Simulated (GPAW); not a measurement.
# Bands by layer and vacuum level of the (111) face of fcc Al (6-atom slab), part 4 of 4

Aim: the bands that angle-resolved photoemission would see on the (111) face of fcc Al (6-atom slab), and the vacuum level.

From the literature, measured:
- Work function, clean Al(111): 4.24 eV (quoted literature experimental value). Quoted in “Microstructure, Corrosion and Mechanical Properties of TiC Particles/Al-5Mg Composite Fillers for Tungsten Arc Welding of 5083 Aluminum Alloy”, 2019, pmc:6766326.

GPAW 26.7.0; DFT, PBEsol, PAW datasets of GPAW, plane waves, scalar-relativistic.

So far, work function, upper face (eV): step 3 (relaxation) 4.21.

## (4) Layer-resolved bands, DOS and potential (continued)

Peaks of A(k,E) at the labelled points: for each region the eleven nearest the zero at most, each over 6 % of that point's highest, and the highest may be left out; weight and spread sum the levels within three half widths or 0.3 eV, so near peaks share levels. Peaks of the spectral function, the first 40 of 58 rows:

```
point  weight on  E (eV)  A (1/eV)  weight near the peak  rms spread of levels (eV)
    K      total   -3.18     7.096                     5                      0.209
    K      total   -2.74     6.494                     5                      0.232
    K      total   -1.86     5.521                     3                        0.1
    K      total    -1.4     2.962                     3                      0.217
    K      total   -0.68     4.543                     2                          0
    K      total     0.8     4.786                     3                      0.137
    K        top   -3.18     1.693                 1.501                      0.211
    K        top   -2.74     2.565                 1.725                      0.213
    K        top   -1.86     1.732                 0.992                      0.105
    K        top    -1.4     0.911                 0.882                      0.218
    K        top   -0.68     1.715                 0.762                          0
    K        top     0.8     1.784                 1.091                      0.134
    K     middle   -3.18     3.708                 1.998                      0.155
    K     middle   -2.76     1.372                 2.193                      0.202
    K     middle   -1.84     2.069                 1.016                      0.082
    K     middle    -1.4     1.139                 1.236                      0.216
    K     middle   -0.68     1.113                 0.475                          0
    K     middle     0.8     1.218                 0.819                      0.142
    K     middle    1.06     0.951                 0.819                      0.142
    Γ      total   -7.08     2.145                     1                          0
    Γ      total   -5.36     2.159                     1                          0
    Γ      total   -3.66     2.157                     1                          0
    Γ      total   -1.54     2.146                     1                          0
    Γ      total    0.58     2.156                     1                          0
    Γ        top   -7.08     0.793                  0.37                          0
    Γ        top   -5.36     0.755                 0.349                          0
    Γ        top   -3.66     0.763                 0.353                          0
    Γ        top   -1.54     0.789                 0.368                          0
    Γ        top    0.58     0.792                 0.367                          0
    Γ     middle   -7.08     0.559                  0.26                          0
    Γ     middle   -5.36      0.65                 0.301                          0
    Γ     middle   -3.66     0.631                 0.293                          0
    Γ     middle   -1.54     0.566                 0.264                          0
    Γ     middle    0.58     0.562                 0.262                          0
    M      total   -5.08     4.709                     3                      0.211
    M      total   -4.62     4.617                     2                      0.032
    M      total   -3.78     3.996                     2                      0.059
    M      total      -3     2.538                     1                          0
    M      total   -2.48      2.45                     1                          0
    M      total   -1.32     2.734                     2                       0.14
```

The planar mean, electrostatic potential oscillates, so the rows of the table below give means over windows of 2.31 Å about each position, cut where the curve ends. Its maxima inside the range that stand out by 2 % of the span (Å: eV): 9.2: -0.443, 11.5: -0.709, 13.8: -0.402, 16.2: -0.708, 18.5: -0.442. Its minima: 8.1: -15.7, 10.4: -15.8, 12.7: -15.8, 15.0: -15.8, 17.3: -15.8, 19.6: -15.7.

From the Fermi level. The planar mean, electrostatic potential by z; means over each step:

```
z (Å)  planar mean, electrostatic potential (eV)
 1.16                                       4.14
 3.46                                       4.14
 5.77                                       3.60
 8.08                                      -6.94
10.39                                      -7.13
12.70                                      -7.12
15.01                                      -7.13
17.32                                      -7.12
19.63                                      -6.92
21.94                                       3.64
24.25                                       4.14
26.56                                       4.14
```

The DOS has structure finer than the step of the table below, so its rows give means over 0.5 eV, whole bins alone (the curve runs from -12.2 to 1.75 eV). Peaks (eV: height): -5.05: 2.52, -3.95: 2.41, -3.05: 2.70, -1.35: 2.68, -0.55: 3.69, -0.05: 2.94, 1.35: 3.15.

The DOS by E, zero at the Fermi level; means over each step:

```
E (eV)  DOS (states/eV/cell)
 -11.5                1.0e-4
 -11.0                 0.135
 -10.5                 0.436
 -10.0                 0.601
  -9.5                 0.821
  -9.0                 0.941
  -8.5                  1.06
  -8.0                  1.20
  -7.5                  1.32
  -7.0                  1.43
  -6.5                  1.53
  -6.0                  1.60
  -5.5                  1.49
  -5.0                  2.15
  -4.5                  1.73
  -4.0                  2.07
  -3.5                  1.96
  -3.0                  2.51
  -2.5                  2.09
  -2.0                  2.28
  -1.5                  2.31
  -1.0                  2.11
  -0.5                  2.85
   0.0                  2.64
   0.5                  2.30
   1.0                  3.02
   1.5                  2.96
```

Electrostatic potential energy averaged over the atom's compensation charge by atom:

```
atom  electrostatic potential energy averaged over the atom's compensation charge (eV)
 Al1                                                                             -63.6
 Al2                                                                             -63.5
 Al3                                                                             -63.5
 Al4                                                                             -63.5
 Al5                                                                             -63.5
 Al6                                                                             -63.6
```

States with weight above 0.08 nearest the zero at K of the zone, within the window kept, -8.0 to 1.2 eV (levels that the program groups as degenerate share a row):

```
E (eV)  weight, total  weight, top  weight, middle
 -3.20           1.00         0.18            0.64
 -3.19           2.00         0.48            1.04
 -2.76           2.00         0.85            0.31
 -2.64           1.00         0.40            0.20
 -2.06           1.00         0.41            0.19
 -1.84           2.00         0.58            0.83
 -1.38           1.00         0.30            0.41
 -0.68           2.00         0.76            0.47
  0.80           2.00         0.75            0.49
  1.09           1.00         0.34            0.33
```

States with weight above 0.08 nearest the zero at Γ of the zone, within the window kept, -8.0 to 1.2 eV (levels that the program groups as degenerate share a row):

```
E (eV)  weight, total  weight, top  weight, middle
 -7.08           1.00         0.37            0.26
 -5.36           1.00         0.35            0.30
 -3.66           1.00         0.35            0.29
 -1.53           1.00         0.37            0.26
  0.58           1.00         0.37            0.26
```

States with weight above 0.08 nearest the zero at M of the zone, within the window kept, -8.0 to 1.2 eV (levels that the program groups as degenerate share a row):

```
E (eV)  weight, total  weight, top  weight, middle
 -4.64           1.00         0.42            0.16
 -4.58           1.00         0.40            0.19
 -3.83           1.00         0.37            0.26
 -3.72           1.00         0.30            0.41
 -3.00           1.00         0.32            0.36
 -2.48           1.00         0.35            0.30
 -1.33           1.00         0.39            0.23
 -1.05           1.00         0.35            0.30
  0.45           1.00         0.32            0.35
  0.51           1.00         0.38            0.24
```

The largest force component on a free atom is 0.048 eV/Å, a little over the usual target of 0.03 eV/Å. The work function differs by 0.07 eV from that of the relaxation's coarser mesh, a measure of the mesh error.

## (5) Outcome

```
work function : 4.14 eV
```

The Fermi level of the (111) face of fcc Al (6-atom slab) lies 4.14 eV below the vacuum. No level with weight over 0.3 between −3.0 and 1.2 eV at the labelled points has over 36 % of its weight in the top region and under 6 % in the middle, the test used here for a surface state; levels near these limits can still be surface states of a thicker slab. Against experiment, the work function is 4.14 eV here and 4.24 eV measured (quoted in “Microstructure, Corrosion and Mechanical Properties of TiC Particles/Al-5Mg Composite Fillers for Tungsten Arc Welding of 5083 Aluminum Alloy”, 2019, pmc:6766326), 0.10 eV lower in the calculation. Small or evenly spaced maxima in the DOS and spectra can be ripples of the k-mesh or the slab's few quantum-well levels. The slab's own atoms span 11.6 Å, so bulk bands appear as a few quantum-well levels, and states of the two faces can mix.

Measured cost of the runs behind these results (GPAW, PBEsol, Al, cutoff 420 eV), all on 4 MPI ranks of Arm Neoverse N1, shared host:

| run | atoms | k-mesh | wall time |
| --- | --- | --- | --- |
| SCF | 1 | 10×10×10 | 5.4 s |
| relaxation | 6 | 12×12×1 | 4.2 min |
| SCF and bands | 6 | 18×18×1 | 2.8 min |

[Logs are printed without paths, hosts, clocks, repeated set-up lines and the standing remarks that a program may print on its own settings, such as how far it seeks lower states.]

[Hosts, paths, dates, database ids (printed as entryN), source tags and the programs' standing remarks are cut or masked in the printed files.]

[Maps of the electrostatic potential energy from the unnamed code leave out the sawtooth potential of an applied field or a dipole correction, so their vacuum need not be flat; work functions include it.]
